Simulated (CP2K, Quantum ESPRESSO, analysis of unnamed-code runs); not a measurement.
**Ge_Sn in SnO2 (P4_2/mnm): how far do the levels depend on the basis and the functional? (CP2K)**

We place the charge-transition levels of Ge_Sn in SnO2 (P4_2/mnm) with atom-centred orbitals, then repeat the energies at other levels of method to see what holds. Model: a cell of 72 host atoms with 1 Sn taken out and 1 Ge put in.

Method: CP2K Gaussian and plane waves DFT, PBEsol, SR-DZVP basis, GTH potentials; charged supercells in a uniform background, point-charge correction with alignment at far sites; energies and band edges count from a defect-free reference that was run again at each level, in CP2K 2026.2.

**Measured values to reproduce.**

For SnO2, rutile (undoped SnO2, literature value), “Effect of Cu F Co-doping on the Properties of AgSnO2 Contact” (2019, pmc:6679235) quotes earlier work: band gap (band gap of intrinsic SnO2, quoted experimental value) 3.6 eV [Literature value cited in passing in the theory part; measurement method, temperature and …].

### Step 1. The structure

The cell holds 72 atoms: 23 Sn, 48 O and 1 Ge. Its edges and angles: a = 9.530 Å, b = 9.530 Å, c = 9.622 Å, α = 90.0°, β = 90.0°, γ = 90.0°. It derives from SnO2 (space group P4_2/mnm). Nearest the centre at fractional (0.501, 0.500, 0.672): Ge68 at 0.00 Å, O18 at 2.09 Å, O71 at 2.09 Å, O28 at 2.10 Å, O34 at 2.10 Å, O51 at 2.10 Å, O45 at 2.10 Å, Sn56 at 3.06 Å.

Screening for the image-charge correction: ε∞ = (4.78, 4.78, 4.97), ε0 = (13.78, 13.78, 10.42), from a response run on this crystal (DFPT, PBEsol, Quantum ESPRESSO) at that run's own cell.

The cell's shortest repeat is 9.5 Å.

The lattice is that of the generated start and is not relaxed at this level, so the cell is under some stress. The defect cells started from host positions that belonged to a slightly different cell and were relaxed from there (far atoms can keep part of that offset, which is not corrected); the defect-free reference was therefore run again, with its atoms relaxed in this cell from the symmetric sites after random displacements of about 0.02 Å, and all energies, band edges, site potentials and the largest displacements by state count from it. The distances above are those of the first positions.

### Step 2. Band edges

Levels are counted from the valence top, which comes from the defect-free supercell, zone centre alone; the energy of the host comes from the defect-free supercell at the defects' own k-points, so that the host's part of the sampling error cancels.

The reference run again (same program, basis, grids and k-point as the defect cells; input and log not shown here) gives a total energy of -23162.550 eV, 3.817 eV below the mismatched cell, a highest filled level at 4.792 eV and a lowest empty one at 5.567 eV on its own zero.

The gap at this level is 0.78 eV. The plane-wave run of the sampling test gives 0.91 eV with the same functional, on its own k-points and positions; whether basis, potentials, k-points or positions make the difference was not traced.

Test of the sampling: at the zone centre alone the host's energy lies 17 meV an atom above its value on a dense mesh of the primitive cell, both taken in plane waves, close enough for the relaxations, while formation energies at this sampling may be off by a tenth of an eV or more.

### Step 3. Relaxing each charge state

Each state starts from the atoms near the defect displaced at random, so that no symmetry of the ideal site is imposed. An odd electron count needs spin polarisation, and the total moment is held fixed to keep the state apart from its neighbours in spin. Charge −1 is shown in full.

Contents of defect.inp:

```
&GLOBAL
  PROJECT defect
  RUN_TYPE GEO_OPT
  PRINT_LEVEL LOW
&END GLOBAL
&FORCE_EVAL
  METHOD QS
  &DFT
    BASIS_SET_FILE_NAME BASIS_MOLOPT
    POTENTIAL_FILE_NAME GTH_POTENTIALS
    UKS T
    MULTIPLICITY 2
    CHARGE -1
    &MGRID
      CUTOFF 500
      REL_CUTOFF 45
      NGRIDS 5
    &END MGRID
    &QS
      METHOD GPW
      EPS_DEFAULT 1.0E-10
      EXTRAPOLATION USE_PREV_P
    &END QS
    &SCF
      SCF_GUESS ATOMIC
      EPS_SCF 1.0E-5
      MAX_SCF 150
      ADDED_MOS 16 16
      CHOLESKY OFF
      EPS_EIGVAL 1.0E-7
      &DIAGONALIZATION ON
        ALGORITHM STANDARD
      &END DIAGONALIZATION
      &MIXING ON
        METHOD BROYDEN_MIXING
        ALPHA 0.2
        BETA 1.5
        NBUFFER 8
      &END MIXING
      &SMEAR ON
        METHOD FERMI_DIRAC
        ELECTRONIC_TEMPERATURE [K] 116.045
        FIXED_MAGNETIC_MOMENT 1
      &END SMEAR
    &END SCF
    &XC
      &XC_FUNCTIONAL
        &GGA_X_PBE_SOL
        &END GGA_X_PBE_SOL
        &GGA_C_PBE_SOL
        &END GGA_C_PBE_SOL
      &END XC_FUNCTIONAL
    &END XC
    &PRINT
      &KPOINTS ON
      &END KPOINTS
      &MULLIKEN ON
        &EACH
          QS_SCF 0
          GEO_OPT 0
          CELL_OPT 0
          MD 0
        &END EACH
        ADD_LAST NUMERIC
      &END MULLIKEN
      &MO ON
        ENERGIES T
        OCCUPATION_NUMBERS T
        &EACH
          QS_SCF 0
          GEO_OPT 0
          CELL_OPT 0
          MD 0
        &END EACH
        ADD_LAST NUMERIC
      &END MO
      &E_DENSITY_CUBE ON
        STRIDE 2 2 2
        &EACH
          QS_SCF 0
          GEO_OPT 0
          CELL_OPT 0
          MD 0
        &END EACH
        ADD_LAST NUMERIC
      &END E_DENSITY_CUBE
      &V_HARTREE_CUBE ON
        STRIDE 2 2 2
        &EACH
          QS_SCF 0
          GEO_OPT 0
          CELL_OPT 0
          MD 0
        &END EACH
        ADD_LAST NUMERIC
      &END V_HARTREE_CUBE
    &END PRINT
  &END DFT
  &SUBSYS
    &CELL
      A 9.5296360000 0.0000000000 0.0000000000
      B 0.0000000000 9.5296360000 0.0000000000
      C 0.0000000000 0.0000000000 9.6224994000
      PERIODIC XYZ
    &END CELL
    &COORD
      Sn  2.3569346667 2.3731520694 1.5538799306
      Sn  -0.0424703333 -0.0460779306 -0.0973150694
      O   0.8865816667 3.8622940694 1.5423259306
      O   3.8202516667 0.8783390694 1.5418909306
      O   1.4348086667 1.4427070694 -0.0853460694
      O   3.2468978755 3.2897269470 -0.1088242916
      Sn  2.3787807267 2.3695829831 4.8790429575
      Sn  -0.0419473333 -0.0454579306 3.1826549306
      O   0.9125912203 3.8898140354 4.7920481975
      O   3.7791552189 0.8559493639 4.8363755397
      O   1.4346306667 1.4430370694 3.1946309306
      O   3.2756446289 3.3411062208 3.1893139218
      Sn  2.4058818122 2.3723281197 8.1020489059
      Sn  -0.0414393333 -0.0454719306 6.4621509306
      O   0.8428692321 3.8761831348 8.1234702937
      O   3.8498183489 0.8390900330 8.1100097182
      O   1.4330496667 1.4435660694 6.4740329306
      O   3.2582818970 3.2608844401 6.4971266225
      Sn  2.3722696667 7.1685520694 1.5569789306
      Sn  -0.0495013333 4.7801080694 -0.0966500694
      O   0.8876456667 8.6474510694 1.5422639306
      O   3.8759056667 5.7176060694 1.5432689306
      O   1.4567406667 6.2303590694 -0.0826950694
      O   3.3033746667 8.0868140694 -0.0830710694
      Sn  2.4141634983 7.1827407212 4.8521134645
      Sn  -0.0493113333 4.7804450694 3.1827929306
      O   0.8867376667 8.6474570694 4.8214899306
      O   3.8067741920 5.6553662716 4.8612739223
      O   1.4549426667 6.2312390694 3.1956509306
      O   3.3054356667 8.0833060694 3.1985089306
      Sn  2.4008281172 7.1410577631 8.1474361464
      Sn  -0.0493473333 4.7794300694 6.4632809306
      O   0.8873726667 8.6472030694 8.1016049306
      O   3.8879313150 5.7538138719 8.1356655195
      O   1.4970587195 6.2119482068 6.4980867468
      O   3.3539992905 8.0809640555 6.4682835309
      Sn  7.1771496667 2.3628770694 1.5571649306
      Sn  4.7598206667 -0.0363959306 -0.0966010694
      O   5.6770496667 3.8162930694 1.5444499306
      O   8.6613156667 0.8836410694 1.5422669306
      O   6.2421386667 1.4415660694 -0.0817510694
      O   8.0964386667 3.3019380694 -0.0814940694
      Sn  7.1718646883 2.3821911486 4.8823473048
      Sn  4.7593486667 -0.0360569306 3.1826999306
      O   5.7191832510 3.8320274114 4.8371941995
      O   8.6613746667 0.8833460694 4.8218659306
      O   6.2426436667 1.4412860694 3.1972749306
      O   8.0971056667 3.3019660694 3.1979789306
      Sn  7.1302488781 2.3629205382 8.0994177377
      Sn  4.7593836667 -0.0361369306 6.4624379306
      O   5.6292638701 3.8343842992 8.1025847264
      O   8.6614126667 0.8835420694 8.1022559306
      O   6.2757261585 1.4367470546 6.4398426433
      O   8.0816861156 3.2729710308 6.5161650038
      Sn  7.1651766667 7.1761890694 1.5555389306
      Sn  4.8108024775 4.7601117140 -0.0637513570
      O   5.6803256667 8.6490590694 1.5429559306
      O   8.6658936667 5.7181870694 1.5428659306
      O   6.2917452298 6.2650472198 -0.0716632606
      O   8.0979846667 8.0998630694 -0.0846990694
      Sn  7.1277578345 7.2074602133 4.8279225132
      Sn  4.7502617692 4.7431312108 3.2263492079
      O   5.6695621192 8.6141123754 4.7865156145
      O   8.6363171261 5.7139439859 4.8619180169
      O   6.2782455936 6.2484975901 3.2385457458
      O   8.0980766667 8.0996840694 3.1952699306
      Sn  7.1580906633 7.1278506243 8.1107174638
      Ge  4.8032663798 4.7964505911 6.4472950266
      O   5.6640860258 8.6414792836 8.1489415075
      O   8.6812304234 5.6774534313 8.0771018551
      O   6.2911018570 6.2584751206 6.4925324089
      O   8.0986716667 8.0998410694 6.4750839306
    &END COORD
    &KIND Sn
      BASIS_SET DZVP-MOLOPT-SR-GTH-q4
      POTENTIAL GTH-PBE-q4
    &END KIND
    &KIND O
      BASIS_SET DZVP-MOLOPT-SR-GTH-q6
      POTENTIAL GTH-PBE-q6
    &END KIND
    &KIND Ge
      BASIS_SET DZVP-MOLOPT-SR-GTH-q4
      POTENTIAL GTH-PBE-q4
    &END KIND
    &PRINT
      &ATOMIC_COORDINATES ON
      &END ATOMIC_COORDINATES
      &CELL ON
      &END CELL
    &END PRINT
  &END SUBSYS
  &PRINT
    &FORCES ON
    &END FORCES
  &END PRINT
&END FORCE_EVAL
&MOTION
  &GEO_OPT
    OPTIMIZER BFGS
    MAX_ITER 80
    MAX_FORCE [eV*angstrom^-1] 0.04
    RMS_FORCE [eV*angstrom^-1] 0.04
    MAX_DR 5.0E-2
    RMS_DR 3.0E-2
  &END GEO_OPT
  &PRINT
    &TRAJECTORY ON
    &END TRAJECTORY
    &CELL ON
    &END CELL
    &FORCES ON
    &END FORCES
    &RESTART OFF
    &END RESTART
    &RESTART_HISTORY OFF
    &END RESTART_HISTORY
  &END PRINT
&END MOTION
```

Run with:

```sh
$ OMP_NUM_THREADS=1 cp2k.psmp -i defect.inp -o defect.out
```

Numbers of over 12 decimals in the logs are rounded to 6 here.

Output:

```text
CP2K| version string:                                       CP2K version 2026.2
 CP2K| Input file name                                                defect.inp

[...]
GLOBAL| Basis set file name                                        BASIS_MOLOPT
 GLOBAL| Potential file name                                      GTH_POTENTIALS
[...]
GLOBAL| Project name                                                     defect
 GLOBAL| Run type                                                        GEO_OPT
[...]
GLOBAL| Total number of message passing processes                             1
 GLOBAL| Number of threads for this process                                    1
[...]
CELL| Volume [angstrom^3]:                                           873.857298
 CELL| Vector a [angstrom]:       9.530     0.000     0.000   |a| =     9.529636
 CELL| Vector b [angstrom]:       0.000     9.530     0.000   |b| =     9.529636
 CELL| Vector c [angstrom]:       0.000     0.000     9.622   |c| =     9.622499
 CELL| Angle (b,c), alpha [degree]:                                    90.000000
 CELL| Angle (a,c), beta  [degree]:                                    90.000000
 CELL| Angle (a,b), gamma [degree]:                                    90.000000
 CELL| Numerically orthorhombic:                                             YES
 CELL| Periodicity                                                           XYZ

[...]
TOTAL NUMBERS AND MAXIMUM NUMBERS

  Total number of            - Atomic kinds:                                   3
                             - Atoms:                                         72
                             - Shell sets:                                    72
                             - Shells:                                       360
                             - Primitive Cartesian functions:                359
                             - Cartesian basis functions:                   1008
                             - Spherical basis functions:                    936

  Maximum angular momentum of- Orbital basis functions:                        2
                             - Local part of the GTH pseudopotential:          2
                             - Non-local part of the GTH pseudopotential:      4

 MODULE QUICKSTEP: ATOMIC COORDINATES IN ANGSTROM

   Atom Kind Element         X             Y             Z       Z(eff)     Mass
[... as in the input ...]

 SCF PARAMETERS         Density guess:                                    ATOMIC
                        --------------------------------------------------------
                        max_scf:                                             150
                        max_scf_history:                                       0
                        max_diis:                                              4
                        --------------------------------------------------------
                        eps_scf:                                        1.00E-05
                        eps_scf_history:                                0.00E+00
                        eps_diis:                                       1.00E-01
                        eps_eigval:                                     1.00E-07
                        --------------------------------------------------------
                        level_shift [a.u.]:                             0.000000
                        added MOs                                        16   16
                        --------------------------------------------------------
                        Mixing method:                            BROYDEN_MIXING
                                                charge density mixing in g-space
                        --------------------------------------------------------
                        Smear method:                                FERMI_DIRAC
                        Electronic temperature [K]:                        116.0
[...]
Number of occupied orbitals:                                                192
 Number of molecular orbitals:                                               208

 Number of orbital functions:                                                936
 Number of independent orbital functions:                                    936

 SCF WAVEFUNCTION OPTIMIZATION

  Step     Update method    Convergence         Total energy    Change
  ------------------------------------------------------------------------------
[...]
2 Broy./Diag. 0.20E+00     0.00001355      -851.4587722907 -6.73E-05
     3 Broy./Diag. 0.20E+00     0.00002611      -851.4587359828  3.63E-05
     4 Broy./Diag. 0.20E+00     0.00000655      -851.4587027145  3.33E-05

  *** SCF run converged in     4 steps ***

  Electronic density on regular grids:       -384.9999999978        0.0000000022
  Core density on regular grids:              383.9999999505       -0.0000000495
  Total charge density on r-space grids:       -1.0000000473
  Total charge density g-space grids:          -1.0000000473

  Overlap energy of the core charge distribution:               1.72058e-06
  Self energy of the core charge distribution:              -2173.204541
  Core Hamiltonian energy:                                    610.015638
  Hartree energy:                                             905.971573
  Exchange-correlation energy:                               -194.241374
  Electronic entropic energy:                                  -0.000000
  Fermi energy:                                                 0.246446

  Total energy:                                              -851.458703
  Total energy (extrapolated to T->0):                       -851.458703

 MO| ALPHA EIGENVALUES AND OCCUPATION NUMBERS
 MO|
 MO|  Index      Eigenvalue [a.u.]        Eigenvalue [eV]             Occupation
 [... lower levels ...]
 MO|    184               0.146426               3.984450               1.000000
 MO|    185               0.149313               4.063008               1.000000
 MO|    186               0.150368               4.091725               1.000000
 MO|    187               0.150699               4.100723               1.000000
 MO|    188               0.151242               4.115506               1.000000
 MO|    189               0.152101               4.138873               1.000000
[...]
MO| Sum:                                                             193.000000
 MO| E(Fermi):            0.304536 a.u.          8.286859 eV
 MO| Band gap:            0.118222 a.u.          3.216991 eV

 MO| BETA EIGENVALUES AND OCCUPATION NUMBERS
 MO|
 MO|  Index      Eigenvalue [a.u.]        Eigenvalue [eV]             Occupation
 [... lower levels ...]
[...]
MO|    206               0.375876              10.228111               0.000000
 MO|    207               0.376215              10.237320               0.000000
 MO|    208               0.378047              10.287187               0.000000
 MO| Sum:                                                             192.000000
 MO| E(Fermi):            0.188355 a.u.          5.125410 eV

  Integrated spin density:                                          1.0000000000
  Integrated absolute spin density:                                 1.0528262929

 The sum of alpha and beta density is written in Cube    file format to the file:

 defect-ELECTRON_DENSITY-1_7.cube

 The spin density is written in Cube    file format to the file:

 defect-SPIN_DENSITY-1_7.cube

 !-----------------------------------------------------------------------------!
                     Mulliken Population Analysis

 #  Atom  Element  Kind  Atomic population (alpha,beta) Net charge  Spin moment
       1     Sn       1         1.204924     1.153620     1.641456     0.051304
       2     Sn       1         1.210777     1.158490     1.630733     0.052287
       3     O        2         3.417333     3.422484    -0.839817    -0.005151
       4     O        2         3.417410     3.422539    -0.839949    -0.005129
       5     O        2         3.416175     3.421330    -0.837505    -0.005156
       6     O        2         3.418019     3.423542    -0.841562    -0.005523
[...]
70     O        2         3.417437     3.422528    -0.839965    -0.005091
      71     O        2         3.389552     3.395272    -0.784825    -0.005720
      72     O        2         3.413881     3.418536    -0.832417    -0.004655
 # Total charge and spin      193.000000   192.000000    -1.000000     1.000000

 !-----------------------------------------------------------------------------!

 ENERGY| Total FORCE_EVAL ( QS ) energy [hartree]           -851.458703
```

The job ended after 46 min (1 thread of Arm Neoverse V2, shared host; peak memory 2.9 GiB).

The trajectory file begins after the first move, so step 0 below is not the start; the moves count from the displaced start. The last entry is the final structure solved once more.

Step by step:

```csv
step,energy less that of the first step (eV)
0,0.0000
1,-0.8139
2,-0.9701
3,-1.0029
4,-1.0175
5,-1.0204
6,-1.0218
7,-1.0217
```

The atoms that moved most (Å, the mean shift of all atoms taken out):

```csv
atom,dx,dy,dz,length
O34,-0.005,-0.108,-0.228,0.252
O71,-0.148,-0.118,-0.075,0.203
O51,0.022,0.044,-0.197,0.203
O18,0.131,0.125,-0.081,0.198
Sn31,0.008,-0.019,-0.140,0.141
O6,0.069,0.026,0.114,0.136
O69,0.010,-0.046,-0.127,0.135
O15,0.088,-0.024,-0.097,0.134
```

Neighbours of Ge68 at the end:

```csv
atom,distance (Å)
O34,1.942
O28,1.944
O51,1.944
O45,1.946
O18,1.948
O71,1.948
Sn62,3.170
Sn56,3.172
```

Energies on the run's own zero. States near gap, by row:

```csv
spin,k,band,energy (eV),filled by count
up,0,189,4.139,1
up,0,190,4.153,1
up,0,191,4.254,1
up,0,192,4.764,1
up,0,193,5.389,1
up,0,194,8.606,0
up,0,195,8.656,0
up,0,196,8.717,0
up,0,197,8.729,0
down,0,188,4.125,1
down,0,189,4.149,1
down,0,190,4.163,1
down,0,191,4.264,1
down,0,192,4.774,1
down,0,193,5.444,0
down,0,194,8.652,0
down,0,195,8.7,0
down,0,196,8.759,0
```

(Continued in part 2 of 2.)

[Logs are printed without paths, hosts, clocks, repeated set-up lines and the standing remarks that a program may print on its own settings, such as how far it seeks lower states.]

[Hosts, paths, dates, database ids (printed as entryN), source tags and the programs' standing remarks are cut or masked in the printed files.]

[For some hosts the program warned that the k-mesh of the response run may be too coarse for force constants and the static dielectric constant; such warnings are not shown here.]

[Charge tables in the logs are Mulliken or Hirshfeld populations, whose sizes and signs can differ; where basis functions stand at a vacancy, SIESTA counts their charge against the missing atom's valence.]

[In relaxation paths of CP2K, step 0 can be the structure after the first move, since the trajectory file begins there, and the last row can be the final structure solved once more.]

[This study's Quantum ESPRESSO runs used version 7.5.]
